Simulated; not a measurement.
# Defect states of Mg on the Cd site in CdTe

Aim: see whether Mg on the Cd site in CdTe puts levels into the gap, and how many-body corrections move them.

Main program and level: unnamed code; LDA, HSE06 and G0W0 in a supercell, plane waves, PAW.

The database entry behind the starting cell differs from later determinations by our own check (an axis about 1.1 % short against later determinations), so it need not match the best structure at ambient conditions.

## (1) Set-up

The cell holds 32 atoms: 1 Mg, 15 Cd and 16 Te. Cell: a = 11.102 Å, b = 11.102 Å, c = 11.102 Å, α = 109.5°, β = 109.5°, γ = 109.5°. It derives from CdTe. Nearest the centre at fractional (0.000, 0.000, 0.000): Mg1 at 0.00 Å, Te20 at 2.76 Å, Te17 at 2.76 Å, Te22 at 2.76 Å, Te29 at 2.76 Å, Cd10 at 4.53 Å, Cd12 at 4.53 Å, Cd8 at 4.53 Å.

The structure was relaxed with LDA (ions only). The runs that relaxed it are not among those shown. Spin-orbit coupling is left out unless a step names it. The default PAW set here is soft_2. Its files were made with PBE.

## (2) The perfect supercell: LDA

This step: DFT, LDA, plane waves, PAW.

File input.yaml:

```yaml
crystal:
  lattice:
    - [-6.41, 6.41, -6.41]
    - [6.41, 6.41, 6.41]
    - [6.41, -6.41, -6.41]
  atoms:
    - { symbol: Cd, position: [0.0, 0.0, 0.0] }
    - { symbol: Cd, position: [0.25, 0.5, 0.25] }
    - { symbol: Cd, position: [0.5, 0.0, 0.5] }
    - { symbol: Cd, position: [0.75, 0.5, 0.75] }
    - { symbol: Cd, position: [0.75, 0.25, 0.0] }
    - { symbol: Cd, position: [0.0, 0.75, 0.25] }
    - { symbol: Cd, position: [0.25, 0.25, 0.5] }
    - { symbol: Cd, position: [0.5, 0.75, 0.75] }
    - { symbol: Cd, position: [0.5, 0.5, 0.0] }
    - { symbol: Cd, position: [0.75, 0.0, 0.25] }
    - { symbol: Cd, position: [0.0, 0.5, 0.5] }
    - { symbol: Cd, position: [0.25, 0.0, 0.75] }
    - { symbol: Cd, position: [0.25, 0.75, 0.0] }
    - { symbol: Cd, position: [0.5, 0.25, 0.25] }
    - { symbol: Cd, position: [0.75, 0.75, 0.5] }
    - { symbol: Cd, position: [0.0, 0.25, 0.75] }
    - { symbol: Te, position: [0.0, 0.25, 0.0] }
    - { symbol: Te, position: [0.25, 0.75, 0.25] }
    - { symbol: Te, position: [0.5, 0.25, 0.5] }
    - { symbol: Te, position: [0.75, 0.75, 0.75] }
    - { symbol: Te, position: [0.75, 0.5, 0.0] }
    - { symbol: Te, position: [0.0, 0.0, 0.25] }
    - { symbol: Te, position: [0.25, 0.5, 0.5] }
    - { symbol: Te, position: [0.5, 0.0, 0.75] }
    - { symbol: Te, position: [0.5, 0.75, 0.0] }
    - { symbol: Te, position: [0.75, 0.25, 0.25] }
    - { symbol: Te, position: [0.0, 0.75, 0.5] }
    - { symbol: Te, position: [0.25, 0.25, 0.75] }
    - { symbol: Te, position: [0.25, 0.0, 0.0] }
    - { symbol: Te, position: [0.5, 0.5, 0.25] }
    - { symbol: Te, position: [0.75, 0.0, 0.5] }
    - { symbol: Te, position: [0.0, 0.5, 0.75] }
kpoints:
  mp_grid: { grid: [2, 2, 2] }
hamiltonian:
  xc: lda
scf:
  occupations: { method: fixed }
  n_extra_bands: 11
output:
  eigenvalues: true
```

Command:

```console
> dft run input.yaml --threads 3 --pin off --max-ram 92160MiB --backend cuda --events-out ev --progress --plain --runs-dir out --devices 1 --max-vram 13GiB  # rebuilt from the run's record
```

Numbers of over 12 decimals in the logs are rounded to 6 here.

Log:

```text
scf.n_extra_bands = 11 over 288 filled bands (N_el = 576.0): the run solves 299 bands
GPUs: using 1 of 1 available (devices: 1).
Engine: dft, x86_64-unknown-linux-gnu
Pseudopotentials: kind: paw
Pseudopotential: Cd, paw, valence charge 20, recommended cutoff 420 eV (normal), Cd.paw
Pseudopotential: Te, paw, valence charge 16, recommended cutoff 420 eV (normal), Te.paw
Functional definition: SPW92
  exchange = slater_x
  correlation = pw_c
[...]
E_core_change = 23.123680  (= ΣΔE_core)
  E_smearing   = -0.000000  (= −TS)
  E_closure    = -0.000000  (closes the sum)
  Σ components = -239132.916911   (vs F -239132.916911, Δ=0.00e0)
--- Band table (eV) ---
  k-point 0: bands = [... 284 lower, 6.7507, 7.6185, 7.6185, 7.6185, 8.2285, 10.0037, 10.0037, 10.0037, ... 7 higher]
  k-point 1: bands = [... 284 lower, 6.7732, 6.7732, 7.4159, 7.4159, 9.8282, 9.8282, 10.1066, 10.1066, ... 7 higher]
  k-point 2: bands = [... 284 lower, 6.7851, 6.7851, 6.7851, 6.7851, 9.2934, 9.2934, 9.2934, 9.2934, ... 7 higher]
[key lines of the parts left out:]
SCF converged after 8 iterations
Free energy (F): -239132.916911 eV
Fermi energy:    7.618461 eV
```

Run time: 3.2 s. Hardware: 1 × NVIDIA H100 80GB HBM3 (shared by 6 runs) with 3 threads of AMD EPYC 7R13 (Zen 3), shared host; peak memory 1.1 GiB.

This step gave:

```yaml
gap: 0.6101 eV
valence_top_at: k = Γ
conduction_bottom_at: k = Γ
least_direct_gap: 0.6101 eV
```

In a supercell the zone is folded, so edges from different points of the primitive zone can meet at one k.

## (3) The perfect supercell: G0W0

Now the one-shot GW correction: screening in the RPA, then the self-energy of the levels asked for.

This step: G0W0 on LDA, plane waves, PAW.

input.yaml, as its differences from that of step 2:

```diff
@@ -44,4 +44,6 @@
   occupations: { method: fixed }
-  n_extra_bands: 11
-output:
-  eigenvalues: true
+gw:
+  n_empty_bands: 1253
+  ecut_chi: 98.0
+  qp_bands: [v5, c5]
+  screening: { model: contour_deformation }
```

Log:

```text
GPUs: using 1 of 1 available (devices: 1).
[...]
GPU FFT provider: cuFFT
GPU libraries: cuBLAS 13.8.2, cuFFT 12.4.0, cuSOLVER 12.3.4
Crystal: 32 atoms, lattice volume = 1053.499 Å³
Basis set: ecut = 420 eV, 20785 PW (Γ)
Bands: 346, of which v1, the nominal top of the filled ones, is band 288 counted from 1 (287 counted from 0)
Symmetry: 384 space group operations
[...]
k-points: 3 of 8
[...]
0   291     10.0037    -6.2079    -3.5222   -10.0665  0.7537    10.3501    10.3400  root
[...]
2   290      9.2934    -8.6814    -3.6758   -12.9375  0.7484     9.9272     9.8737  root
     2   291      9.2934    -8.6814    -3.6758   -12.9375  0.7484     9.9272     9.8737  root
     2   292      9.2934    -8.6814    -3.6758   -12.9375  0.7484     9.9272     9.8737  root
     2   293     10.4799    -8.5700    -3.8234   -12.9555  0.7393    11.0880    11.0420  root
[key lines of the parts left out:]
SCF converged after 7 iterations
Free energy (F): -239132.916911 eV
Fermi energy:    7.618461 eV
```

Elapsed: 84 s, on 1 × NVIDIA H100 80GB HBM3 (shared by 6 runs) with 3 threads; peak memory 6.2 GiB; 2 min of CPU time.

This step gave:

```yaml
bands_summed: 1541
rpa_eps_infinity_on_this_mesh_eigenvalues: 24.81, 24.81, 24.81
plane_waves_in_the_screening_matrix: 2315
g0w0_gap_on_the_mesh: 1.290 eV
k_of_the_valence_top: 0, 0, 0
k_of_the_conduction_bottom: 0, 0, 0
starting_gap_on_the_mesh: 0.6101 eV
least_direct_g0w0_gap_on_the_computed_points: 1.290 eV
```

The gap on the mesh goes from 0.61 eV to 1.29 eV, a correction of +0.68 eV. Between the two edge states, bare exchange in place of the xc potential would open the gap by 5.81 eV, and correlation takes back 5.13 eV.

## (4) The perfect supercell: HSE06

The screened hybrid is the usual rung above semilocal functionals: a quarter of exact exchange, cut off beyond a few ångström.

This step: DFT, HSE06, plane waves, PAW.

input.yaml, as its differences from that of step 3:

```diff
@@ -41,9 +41,7 @@
 hamiltonian:
-  xc: lda
+  xc: hse06
 scf:
   occupations: { method: fixed }
-gw:
-  n_empty_bands: 1253
-  ecut_chi: 98.0
-  qp_bands: [v5, c5]
-  screening: { model: contour_deformation }
+  n_extra_bands: 7
+output:
+  eigenvalues: true
```

Log:

```text
[...]
GPUs: using 1 of 1 available (devices: 1).
[...]
davidson cushion auto → on  (no smearing: the cushion is to keep the highest requested band from converging to the state above it; pin scf.eigensolver.cushion to override)
[...]
GPU FFT provider: cuFFT
GPU libraries: cuBLAS 13.8.2, cuFFT 12.4.0, cuSOLVER 12.3.4
Crystal: 32 atoms, lattice volume = 1053.499 Å³
Basis set: ecut = 420 eV, 20785 PW (Γ)
[...]
Free energy (F): -243897.465280 eV
Frozen-core exchange: fock
[...]
Internal energy: -243897.465280 eV  (E = F + TS)
E sigma→0 (E₀):  -243897.465280 eV
Fermi energy:    7.450760 eV
[...]
--- Band table (eV) ---
  k-point 0: bands = [... 284 lower, 6.5348, 7.4508, 7.4508, 7.4508, 9.2002, 10.6579, 10.6579, 10.6579, ... 3 higher]
  k-point 1: bands = [... 284 lower, 6.5813, 6.5813, 7.2373, 7.2373, 10.7038, 10.7038, 10.9405, 10.9405, ... 3 higher]
  k-point 2: bands = [... 284 lower, 6.5690, 6.5690, 6.5690, 6.5690, 10.1370, 10.1370, 10.1370, 10.1370, ... 3 higher]
```

Elapsed: 45 s, on 1 × NVIDIA H100 80GB HBM3 (shared by 6 runs) with 3 threads; peak memory 3 GiB; 66 s of CPU time.

Numbers from this step:

- gap: 1.749 eV
- valence top at: k = Γ
- conduction bottom at: k = Γ
- least direct gap: 1.749 eV

The gap stands +1.14 eV against LDA.

## (5) Is the closed shell lowest? The triplet at this geometry

This step: DFT, LDA, plane waves, PAW.

File input.yaml:

```yaml
crystal:
  lattice:
    - [-6.41, 6.41, -6.41]
    - [6.41, 6.41, 6.41]
    - [6.41, -6.41, -6.41]
  atoms:
    - { symbol: Mg, position: [0.0, 0.0, 0.0] }
    - { symbol: Cd, position: [0.24957787, 0.4996680577, 0.24957787] }
    - { symbol: Cd, position: [0.5, 0.0, 0.5] }
    - { symbol: Cd, position: [0.7499098123, 0.5003319423, 0.7499098123] }
    - { symbol: Cd, position: [0.75042213, 0.2500901877, 0.0] }
    - { symbol: Cd, position: [0.0, 0.75042213, 0.2500901877] }
    - { symbol: Cd, position: [0.24957787, 0.24957787, 0.4996680577] }
    - { symbol: Cd, position: [0.5003319423, 0.7499098123, 0.7499098123] }
    - { symbol: Cd, position: [0.5, 0.5, 0.0] }
    - { symbol: Cd, position: [0.75042213, 0.0, 0.2500901877] }
    - { symbol: Cd, position: [0.0, 0.5, 0.5] }
    - { symbol: Cd, position: [0.2500901877, 0.0, 0.75042213] }
    - { symbol: Cd, position: [0.2500901877, 0.75042213, 0.0] }
    - { symbol: Cd, position: [0.4996680577, 0.24957787, 0.24957787] }
    - { symbol: Cd, position: [0.7499098123, 0.7499098123, 0.5003319423] }
    - { symbol: Cd, position: [0.0, 0.2500901877, 0.75042213] }
    - { symbol: Te, position: [0.0, 0.2483546636, 0.0] }
    - { symbol: Te, position: [0.2499050223, 0.7498568777, 0.2499050223] }
    - { symbol: Te, position: [0.5000481446, 0.2501431223, 0.5000481446] }
    - { symbol: Te, position: [0.7516453364, 0.7516453364, 0.7516453364] }
    - { symbol: Te, position: [0.7500949777, 0.4999518554, 0.0] }
    - { symbol: Te, position: [0.0, 0.0, 0.2483546636] }
    - { symbol: Te, position: [0.2501431223, 0.5000481446, 0.5000481446] }
    - { symbol: Te, position: [0.4999518554, 0.0, 0.7500949777] }
    - { symbol: Te, position: [0.4999518554, 0.7500949777, 0.0] }
    - { symbol: Te, position: [0.7498568777, 0.2499050223, 0.2499050223] }
    - { symbol: Te, position: [0.0, 0.7500949777, 0.4999518554] }
    - { symbol: Te, position: [0.2499050223, 0.2499050223, 0.7498568777] }
    - { symbol: Te, position: [0.2483546636, 0.0, 0.0] }
    - { symbol: Te, position: [0.5000481446, 0.5000481446, 0.2501431223] }
    - { symbol: Te, position: [0.7500949777, 0.0, 0.4999518554] }
    - { symbol: Te, position: [0.0, 0.4999518554, 0.7500949777] }
kpoints:
  mp_grid: { grid: [2, 2, 2] }
hamiltonian:
  xc: lda
scf:
  occupations: { method: fermi_dirac, width: 0.01 }
  n_extra_bands: 14
output:
  eigenvalues: true
magnetization:
  spin_polarized: true
  initial_magnetization: 2.0
  spin_locking: { lock_magnetization: hard }
```

Log:

```text
Warning: the band count 298 (scf.n_extra_bands) hosts the net moment |M| = 2.0000 μB (N_el = 566) but caps the reachable moment at 2·n_bands − N_el = 30.0000 μB, below the 341 bands that the automatic rule leaves for it — a moment growing past the seed, or the majority channel's smearing tail, pins there with fewer empty majority states than that count leaves; raise or omit scf.n_extra_bands unless the cap is intended
[...]
k-point 0 ↑: bands = [... 279 lower, 6.5584, 7.3595, 7.3595, 7.3595, 8.0961, 9.7950, 9.7950, 9.7950, ... 11 higher]
  k-point 1 ↑: bands = [... 279 lower, 6.5242, 6.5670, 7.1392, 7.1917, 9.6230, 9.6719, 9.8907, 9.9044, ... 11 higher]
  k-point 2 ↑: bands = [... 279 lower, 6.5620, 6.5795, 6.5795, 6.5795, 9.0950, 9.0950, 9.0950, 9.2610, ... 11 higher]
  k-point 2 ↓: bands = [... 279 lower, 6.6053, 6.6225, 6.6225, 6.6225, 9.1309, 9.1309, 9.1309, 9.2992, ... 11 higher]
[key lines of the parts left out:]
SCF converged after 10 iterations
Magnetization: 2.0000 μB (284.0000 up, 282.0000 down)
Free energy (F): -232915.691236 eV
Fermi energy:    8.423172 (↑ 9.622741, ↓ 7.223603) eV
```

Run time: 8.3 s. Hardware: 1 × NVIDIA H100 80GB HBM3 (shared by 6 runs) with 3 threads; peak memory 1.2 GiB; 8.9 s of CPU time.

## (6) The defect cell: LDA

input.yaml, as its differences from that of step 5:

```diff
@@ -43,9 +43,17 @@
 scf:
-  occupations: { method: fermi_dirac, width: 0.01 }
-  n_extra_bands: 14
+  occupations: { method: fixed }
+  n_extra_bands: 11
 output:
   eigenvalues: true
-magnetization:
-  spin_polarized: true
-  initial_magnetization: 2.0
-  spin_locking: { lock_magnetization: hard }
+  band_densities:
+    - { bands: [v5, v5] }
+    - { bands: [v4, v4] }
+    - { bands: [v3, v3] }
+    - { bands: [v2, v2] }
+    - { bands: [v1, v1] }
+    - { bands: [c1, c1] }
+    - { bands: [c2, c2] }
+    - { bands: [c3, c3] }
+    - { bands: [c4, c4] }
+    - { bands: [c5, c5] }
+  volumetric_format: npy
```

Log:

```text
[...]
GPUs: using 1 of 1 available (devices: 1).
[...]
GPU FFT provider: cuFFT
GPU libraries: cuBLAS 13.8.2, cuFFT 12.4.0, cuSOLVER 12.3.4
Crystal: 32 atoms, lattice volume = 1053.499 Å³
Basis set: ecut = 420 eV, 20785 PW (Γ)
Bands: 294, of which v1, the nominal top of the filled ones, is band 283 counted from 1 (282 counted from 0)
Symmetry: 24 space group operations
[...]
k-points: 3 of 8
[...]
GPU buffer pool allocated for 421875 grid points (all kernels)
[...]
SCF iter   1: F=—  HF=-232917.682020 eV  |F-HF|=—  |Δ(HF+E_count)|=         —  Δρ=6.40e-3  dr2=3.21e-1  ethr=1.77e-3  ⟨swp⟩=5.0  Hψ=2889  notcnv=0  defer=20
[...]
SCF iter   8: F=-232917.581256 eV  HF=-232917.581256 eV  |F-HF|=1.75e-10  |Δ(HF+E_count)|=   1.19e-7  Δρ=7.84e-7  dr2=1.36e-8  ethr=1.77e-11  ⟨swp⟩=9.0  Hψ=4011  notcnv=0
SCF 1 converged in 8 iterations: F = -232917.581256 eV  dr2 = 1.36e-8
[...]
SCF converged after 8 iterations
Free energy (F): -232917.581256 eV
[...]
Internal energy: -232917.581256 eV  (E = F + TS)
E sigma→0 (E₀):  -232917.581256 eV
Fermi energy:    7.409321 eV
[...]
--- Band table (eV) ---
  k-point 0: bands = [... 279 lower, 6.6008, 7.4093, 7.4093, 7.4093, 8.1212, 9.8133, 9.8133, 9.8133, ... 7 higher]
  k-point 1: bands = [... 279 lower, 6.5676, 6.6128, 7.1811, 7.2461, 9.6555, 9.7041, 9.9213, 9.9321, ... 7 higher]
  k-point 2: bands = [... 279 lower, 6.6071, 6.6238, 6.6238, 6.6238, 9.1188, 9.1188, 9.1188, 9.2886, ... 7 higher]
--- Band densities, each state counted as filled ---
  window                                       electrons  max residual (eV)  cut levels
  bands: [v5, v5]                               2.000000             8.1e-6           2
  bands: [v4, v4]                               2.000000             8.1e-6           2
  bands: [v3, v3]                               2.000000             9.4e-6           2
  bands: [v2, v2]                               2.000000             9.4e-6           2
  bands: [v1, v1]                               2.000000             1.4e-5           2
  bands: [c1, c1]                               2.000000             2.4e-6           1
  bands: [c2, c2]                               2.000000             3.7e-6           2
  bands: [c3, c3]                               2.000000             3.7e-6           2
  bands: [c4, c4]                               2.000000             3.7e-6           1
  bands: [c5, c5]                               2.000000             1.9e-6           2
```

The job ended after 7.1 s (1 × NVIDIA H100 80GB HBM3 (shared by 6 runs) with 3 threads; peak memory 1.5 GiB; 11 s of CPU time).

The column dr2 measures how far the density is from self-consistency, as an energy; F and HF (Harris–Foulkes) agree once it is small.

This step gave:

```yaml
highest_filled_to_lowest_empty_level: 0.7119 eV
highest_filled_level_at: k = Γ
lowest_empty_level_at: k = Γ
least_direct_gap: 0.7119 eV
```

Levels on the run's own zero; densities are means over the k mesh. Frontier bands, by row:

```csv
band,lowest (eV),highest (eV),share of its density within 3 A of the centre,share of the cell's volume,participation ratio
v5,6.455,6.607,0.1349,0.1072,0.4026
v4,6.568,6.607,0.1121,0.1072,0.4197
v3,6.613,7.409,0.0891,0.1072,0.4149
v2,6.624,7.409,0.1499,0.1072,0.3511
v1,6.624,7.409,0.0709,0.1072,0.3385
c1,8.121,9.655,0.0663,0.1072,0.5387
c2,9.119,9.813,0.1032,0.1072,0.6336
c3,9.119,9.921,0.084,0.1072,0.6644
c4,9.289,9.932,0.0847,0.1072,0.6859
c5,9.938,10.26,0.0769,0.1072,0.5987
```

Band density in the ac plane at fractional y = 0.000, through the centre, with atoms of Mg and Cd and Te within 0.45 Å of it.

Values in units of 1e-3 Å⁻³, 13 rows by 16 columns, each cell a mean:
```
0.9 2.0 5.0 6.4 6.2 2.6 0.3 0.0 0.1 0.3 0.4 0.1 0.1 0.6 1.0 0.8
0.7 1.3 4.1 7.3 5.0 1.8 0.8 0.6 1.1 3.0 1.7 0.3 0.2 0.8 1.2 0.9
0.1 0.3 1.1 3.6 4.4 1.2 4.2 3.4 3.1 7.9 3.1 0.3 0.1 0.4 0.5 0.3
0.1 0.5 1.5 4.1 7.2 2.2 8.1 4.6 3.3 5.1 1.3 0.2 0.2 0.3 0.2 0.1
0.2 0.6 1.2 1.5 1.3 1.4 3.6 2.7 1.4 0.8 0.4 1.2 3.2 3.1 1.2 0.3
0.1 0.2 0.4 0.4 0.1 0.2 0.7 0.7 0.9 0.3 1.1 4.1 6.8 5.4 1.3 0.2
0.0 0.0 0.1 0.0 0.0 0.2 0.4 1.7 2.1 0.6 1.9 2.8 3.4 1.5 0.3 0.0
0.3 0.9 0.6 0.2 0.1 0.2 0.1 0.5 0.5 1.0 3.9 7.7 6.4 2.1 0.4 0.2
2.7 6.2 2.7 0.4 0.1 0.2 0.2 0.2 0.2 0.4 1.6 2.7 1.9 1.3 2.1 2.4
4.8 8.8 2.8 0.3 0.0 0.1 0.1 0.1 0.0 0.3 1.5 6.0 8.5 2.0 8.2 5.7
3.9 4.2 1.2 0.6 1.0 1.1 0.5 0.1 0.1 0.6 1.4 1.7 2.9 2.4 8.2 5.3
2.1 1.5 1.8 4.4 7.8 5.7 1.3 0.1 0.1 0.4 0.9 0.9 0.5 0.9 2.6 2.9
1.1 1.3 3.5 4.7 5.2 3.5 0.7 0.0 0.0 0.1 0.3 0.2 0.1 0.4 0.9 0.9
```
Columns run along a (11.1 Å), rows up along c (11.1 Å). Atoms in or near the plane, at fractional coordinates: Mg at (0.00, 0.00), Cd at (0.50, 0.50), Cd at (0.75, 0.25), Cd at (0.25, 0.75), Te at (0.00, 0.25), Te at (0.50, 0.75), Te at (0.25, 0.00), Te at (0.75, 0.50).

Band density in the ac plane at fractional y = 0.000, through the centre, with atoms of Mg and Cd and Te within 0.45 Å of it.

Ten steps, logarithmic in the rise over the least value, from '0' (0.00 × 1e-2 Å⁻³) to '9' (1.15 × 1e-2 Å⁻³), each cell a mean:
```
3356887788875311233321100011122
1356899999764212455543211112221
1246789987653235777764211112221
0134566655544457899864211111111
0023345774455667899864211111110
0012357997467877788753211111100
0123447997579987666542212222210
1234445665689998765433334555432
2344555554578998765444467776542
2334444333456665555555679998643
2222222111234467644566678998642
1111000000134689864687777887531
1122110001245468865799876664211
3444321112345446646899987542223
6676542112344444345789986543445
8888753122334432224567655555678
7899753112232221013455676357888
8798742111211100012457899658987
7887531112221100013566898568987
8876312344443210024554565468988
7753235677765320124554433467888
6532467899876421123444322345666
3235688888986421123333211123344
3146787887876421122221100001123
```
Columns run along a (11.1 Å), rows up along c (11.1 Å). Atoms in or near the plane, at fractional coordinates: Mg at (0.00, 0.00), Cd at (0.50, 0.50), Cd at (0.75, 0.25), Cd at (0.25, 0.75), Te at (0.00, 0.25), Te at (0.50, 0.75), Te at (0.25, 0.00), Te at (0.75, 0.50).

The triplet lies +1.89 eV from this closed shell.

(Part 1 of 2 ends here.)

[Paths, hosts, dates, memory and timing lines, banners, echoed tables and standing remarks are left out of the program output.]

[Logs are printed without paths, hosts, clocks, repeated set-up lines and the standing remarks that a program may print on its own settings, such as how far it seeks lower states.]

[Runs of the session that timed out or met a known fault of the program may be left out.]

[Cells called generated may have been cut or substituted from an entry of the Crystallography Open Database or the Materials Project.]

[Hosts, paths, dates, database ids (printed as entryN), source tags and the programs' standing remarks are cut or masked in the printed files.]
